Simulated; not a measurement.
# BaO (Fm-3m): from the cell to its phonons, part 2 of 2

Wanted: phonon frequencies of BaO (Fm-3m) and what follows from them.

DFT PBE, scalar-relativistic, plane waves, PAW.

So far. Step 3 (Relaxing to small forces for the phonons): The forces vanish by symmetry and the pressure is 0.006 GPa, within the tolerances set. The cell now holds 21.64 Å³/atom. The relaxed cell has a = 5.573 Å (conventional setting).

The database entry behind the starting cell differs from later determinations by our own check (0.1 to 0.3 % short, probably kX units), so it need not match the best structure at ambient conditions.

## 4. Zone-centre response

The zone centre is the only wavevector solved here; it holds the modes that light can see, as far as symmetry allows. The response to a homogeneous field gives the Born charges and the dielectric tensor.

The input, input.yaml:

```yaml
crystal:
  lattice:
    - [0.0, 2.7867247204, 2.7867247204]
    - [2.7867247204, 0.0, 2.7867247204]
    - [2.7867247204, 2.7867247204, 0.0]
  atoms:
    - { symbol: Ba, position: [0.0, 0.0, 0.0] }
    - { symbol: O, position: [0.5, 0.5, 0.5] }
kpoints:
  mp_grid: { grid: [8, 8, 8] }
hamiltonian:
  xc: pbe
scf:
  occupations: { method: fixed }
output:
  eigenvalues: true
phonons:
  method: dfpt
  dielectric: true
  rigid_motions: translations
```

Launch:

```console
> dft run input.yaml --threads 4 --pin off --max-ram 7168MiB --backend cpu --events-out ev --progress --plain --runs-dir out
```

Numbers of over 12 decimals in the logs are rounded to 6 here.

The program printed:

```text
[...]
Crystal: 2 atoms, lattice volume = 43.282 Å³
Basis set: ecut = 420 eV, 869 PW (Γ), exchange–correlation on 54×54×54 points (8 copies of the dense FFT grid, shifted against one another)
Bands: 12, of which v1, the nominal top of the filled ones, is band 8 counted from 1 (7 counted from 0)
Symmetry: 48 space group operations
k-points: 59 of 512 (irreducible under 8 space group operations, time reversal used)
[...]
SCF iter   1: F=—  HF=-6519.545989 eV  |F-HF|=—  |Δ(HF+E_count)|=         —  Δρ=5.88e-4  dr2=6.05e-5  ethr=1.77e-3  ⟨swp⟩=5.1  Hψ=4098  notcnv=0  defer=104
[...]
SCF iter  10: F=-6519.546325 eV  HF=-6519.546325 eV  |F-HF|=5.46e-12  |Δ(HF+E_count)|=   1.63e-9  Δρ=5.21e-8  dr2=9.93e-13  ethr=1.00e-12  ⟨swp⟩=8.7  Hψ=6180  notcnv=0
SCF 1 converged in 10 iterations: F = -6519.546325 eV  dr2 = 9.93e-13
[...]
DFPT response loops at Γ: preconditioner auto → none (the input reference at scf.mixing.eps_inf says where Resta's filter doesn't serve); β = 0.50; Broyden in place of MSR1
SCF converged after 10 iterations
Free energy (F): -6519.546325 eV
[...]
Internal energy: -6519.546325 eV  (E = F + TS)
E sigma→0 (E₀):  -6519.546325 eV
Fermi energy:    8.335783 eV
[...]
--- Band table (eV; the first three rows and the last of 59) ---
  k-point 0: bands = [... 4 lower, -2.0342, 7.9371, 7.9371, 7.9371, 11.8532, 13.0896, 13.0896, 13.0896]
  k-point 1: bands = [... 4 lower, -2.0517, 7.6327, 7.7657, 7.7657, 12.4725, 12.8909, 13.3461, 13.3461]
  k-point 2: bands = [... 4 lower, -2.0931, 7.0618, 7.3952, 7.3952, 12.7323, 14.0145, 14.0503, 14.0503]
  k-point 58: bands = [... 4 lower, -2.1106, 7.0589, 8.1341, 8.1341, 12.8757, 12.8757, 15.1451, 17.5658]
--- Phonons (Γ-DFPT): 2 representative perturbations + reference, on 59 of 512 k-points (Σ response iterations 6) ---
  k mesh reduced under 8 symmetry operations, with k and −k counted as one. Each operation leaves every solved perturbation unchanged. A smaller set is not considered because the run solves the response to a homogeneous field
  ASR residual: 4.592e-5 → 0.000e0 eV/Å²; symmetrization residual: 3.824e-8 eV/Å²
  ASR residual per site (eV/Å²): 2.41e-5 4.59e-5
  Γ frequencies (cm⁻¹): 0.00 0.00 0.00 70.98 70.98 70.98
  ε∞ (high-frequency dielectric tensor):
        4.176202    -0.000000     0.000000
        0.000000     4.176202    -0.000000
        0.000000     0.000000     4.176202
  ε⁰ (static dielectric tensor: ions relaxed, cell fixed):
      121.791378     0.000000    -0.000000
        0.000000   121.791378     0.000000
       -0.000000     0.000000   121.791378
  ε⁰ − ε∞ (ionic part):
      117.615176     0.000000    -0.000000
        0.000000   117.615176     0.000000
       -0.000000     0.000000   117.615176
  softest optical mode at Γ: 70.98 cm⁻¹; the repairs (sum rule, projections) moved no ω² at Γ by more than (0.89 cm⁻¹)²
  Born effective charges Z* (e; rows j = field, columns β = displacement):
    site 0:
         2.73295    0.00000   -0.00000
         0.00000    2.73295    0.00000
         0.00000   -0.00000    2.73295
    site 1:
        -2.73295   -0.00000    0.00000
        -0.00000   -2.73295   -0.00000
         0.00000    0.00000   -2.73295
  Z* charge neutrality: 1.005e-5 e pre-enforcement
  k-mesh period / interband length: 31.5 Å / 1.48 Å = 21.30 at k = (0.0000, 0.0000, 0.0000), direct gap 3.916 eV — 14 or more, which is no proof of convergence
  optical modes at Γ without the LO–TO term, one row a degenerate level:
      ω (cm⁻¹)  modes    IR ((D/Å)²/amu)
         70.98      3            36.0756
  optical modes at Γ + LO–TO along q̂ = [1.0000, 0.0000, 0.0000]:
      ω (cm⁻¹)  modes    IR ((D/Å)²/amu)
         70.98      2            24.0504
        383.31      1            12.0252
  optical modes at Γ + LO–TO along q̂ = [0.0000, 1.0000, 0.0000]:
      ω (cm⁻¹)  modes    IR ((D/Å)²/amu)
         70.98      2            24.0504
        383.31      1            12.0252
  optical modes at Γ + LO–TO along q̂ = [0.0000, 0.0000, 1.0000]:
      ω (cm⁻¹)  modes    IR ((D/Å)²/amu)
         70.98      2            24.0504
        383.31      1            12.0252
```

Wall time 3.7 s (4 threads of Arm Neoverse V2, shared host); peak memory 0.43 GiB.

Numbers from this step:

- sum-rule residual before enforcement: 4.59e-5 eV/Å²
- miss of the charge sum rule: 1.00e-5 e
- point group: m-3m
- highest optical mode at the zone centre (no LO-TO term): 70.98 cm⁻¹
- lowest optical zone-centre mode: 70.98 cm⁻¹
- mean high-frequency dielectric constant: 4.176
- largest Born charge (third of the trace): 2.733 e
- mean static dielectric constant: 121.8
- top of the zone-centre spectrum with the field: 383.3 cm⁻¹

Without the LO-TO term. Patterns of degenerate modes are one choice out of their space. Modes at Γ, with each element's share of the kinetic energy:

| mode | frequency (cm⁻¹) | symmetry | Ba % | O % |
| --- | --- | --- | --- | --- |
| 1 | 0.0 | acoustic | 90 | 10 |
| 2 | 0.0 | acoustic | 90 | 10 |
| 3 | 0.0 | acoustic | 90 | 10 |
| 4 | 71.0 | T1u | 10 | 90 |
| 5 | 71.0 | T1u | 10 | 90 |
| 6 | 71.0 | T1u | 10 | 90 |

Displacements in mode 5 (71.0 cm⁻¹), the largest set to 1:
```
Ba1  0.00  0.00 -0.12
O2   0.00  0.00  1.00
```

Optical modes at the zone centre, without and with the macroscopic field of the longitudinal modes; each column is sorted by frequency, so a row need not hold one and the same mode. Modes with and without the field, by row:

| rank among optical modes | no field (cm⁻¹) | q along (1, 0, 0) (cm⁻¹) |
| --- | --- | --- |
| 1 | 71 | 71 |
| 2 | 71 | 71 |
| 3 | 71 | 383.3 |

Born charge (rows field, columns displacement) (e), principal values of the symmetric part by kind of site:

| atom | atoms with these values | low | middle | high | mean |
| --- | --- | --- | --- | --- | --- |
| Ba1 | 1 | 2.73 | 2.73 | 2.73 | 2.73 |
| O2 | 1 | -2.73 | -2.73 | -2.73 | -2.73 |

In full for Ba1:

```
2.73 0.00 0.00
0.00 2.73 0.00
0.00 0.00 2.73
```

High-frequency dielectric tensor:

```
4.18 0.00 0.00
0.00 4.18 0.00
0.00 0.00 4.18
```

Static dielectric tensor (ions relaxed, fixed cell):

```
121.8   0.0   0.0
  0.0 121.8   0.0
  0.0   0.0 121.8
```

Transverse modes. Lines of the infrared spectrum (strongest = 100):

| position (cm⁻¹) | label | relative intensity |
| --- | --- | --- |
| 71 | T1u | 100 |

Before it was imposed, the acoustic sum rule was missed by 4.6e-5 eV/Å² and the charge sum rule by 1.0e-5 e. Small misses are needed for a sound result but don't prove that mesh and cutoff are converged. The lowest optical mode is real, 71.0 cm⁻¹.

## 5. Results

| Property | Result |
| --- | --- |
| space group after relaxation (within 0.01 Å) | Fm-3m |
| volume per atom | 21.6 Å³ |
| gap on the k-mesh | 2.10 eV |
| highest optical mode at the zone centre (no LO-TO term) | 71.0 cm⁻¹ |
| top of the zone-centre spectrum with the field | 383 cm⁻¹ |
| lowest optical zone-centre mode | 71.0 cm⁻¹ |
| mean high-frequency dielectric constant | 4.18 |
| mean static dielectric constant | 122 |
| largest Born charge (third of the trace) | 2.73 e |
| imaginary modes at Γ (the only wavevector solved) | none |

What this shows: The structure is stable against zone-centre distortions, since no mode there is imaginary; other wavevectors were not solved, so zone-boundary instabilities are untested. Without the field, the optical modes at Γ form one degenerate level at 71 cm⁻¹. No dispersion was computed. The highest mode in this list at Γ, 71.0 cm⁻¹, is mostly motion of O (90 % of the kinetic energy). With the macroscopic field of the longitudinal modes the top of the zone-centre spectrum lies at 383 cm⁻¹, against 71 cm⁻¹ without it. Lattice motion raises the mean dielectric constant from 4.176 to 121.8. The strongest infrared line is at 71 cm⁻¹. Spin-orbit coupling is left out, which can matter for the heavy elements here. These are harmonic frequencies at zero temperature: anharmonic shifts, linewidths and thermal expansion are left out.

[Logs are printed without paths, hosts, clocks, repeated set-up lines and the standing remarks that a program may print on its own settings, such as how far it seeks lower states.]

[Hosts, paths, dates, database ids (printed as entryN), source tags and the programs' standing remarks are cut or masked in the printed files.]
